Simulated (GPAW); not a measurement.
# Calculated records

```xyz
8
Lattice="5.303 0.000 0.000 0.000 5.303 0.000 0.000 0.000 3.935" Properties=species:S:1:pos:R:3 pbc="T T T" subject="Quasiparticle gap of WO3 (P4/nmm) in GPAW" method="DFT, LDA, plane waves, PAW (and 1 further level or step)" program="GPAW 26.7.0" settings_of_one_run="cutoff 600 eV, GPAW PAW setups 1.2.1 data release, 2×2×4 k-mesh, nbands 141" cost="3 runs, 2.4 min in all on 4 MPI ranks of Arm Neoverse V1, shared host (the runs of this entry)" notes="The database entry behind the starting cell lists a temperature of 1200 K. The cell and positions come from the Crystallography Open Database and are kept as given unless a step says otherwise. Limits: no spin-orbit coupling. Bands and cutoff are finite, so the gap is not at the basis limit. The miss can reach some tenths of an eV and take either sign; the mesh is an error of its own. The 2×2×4 mesh is coarse for this cell, which bears on the long-range parts of exchange and screening." lda_gap="0.48 eV, indirect (only 12 meV under the direct gap)" g0w0_gap_on_the_mesh="1.86 eV" gw_settings="2×2×4 mesh, 131 bands, screening to 65 eV, Godby-Needs plasmon pole" known_limits="not at the basis limit; no spin-orbit coupling; coarse k mesh"
W     2.652    0.000    3.674
W     0.000    2.652    0.261
O     1.326    3.977    0.000
O     3.977    3.977    0.000
O     3.977    1.326    0.000
O     1.326    1.326    0.000
O     2.652    0.000    1.944
O     0.000    2.652    1.991
```

[Paths, hosts, dates, memory and timing lines, banners, echoed tables and standing remarks are left out of the program output.]

[Logs are printed without paths, hosts, clocks, repeated set-up lines and the standing remarks that a program may print on its own settings, such as how far it seeks lower states.]

[Runs of the session that timed out or met a known fault of the program may be left out.]

[Hosts, paths, dates, database ids (printed as entryN), source tags and the programs' standing remarks are cut or masked in the printed files.]
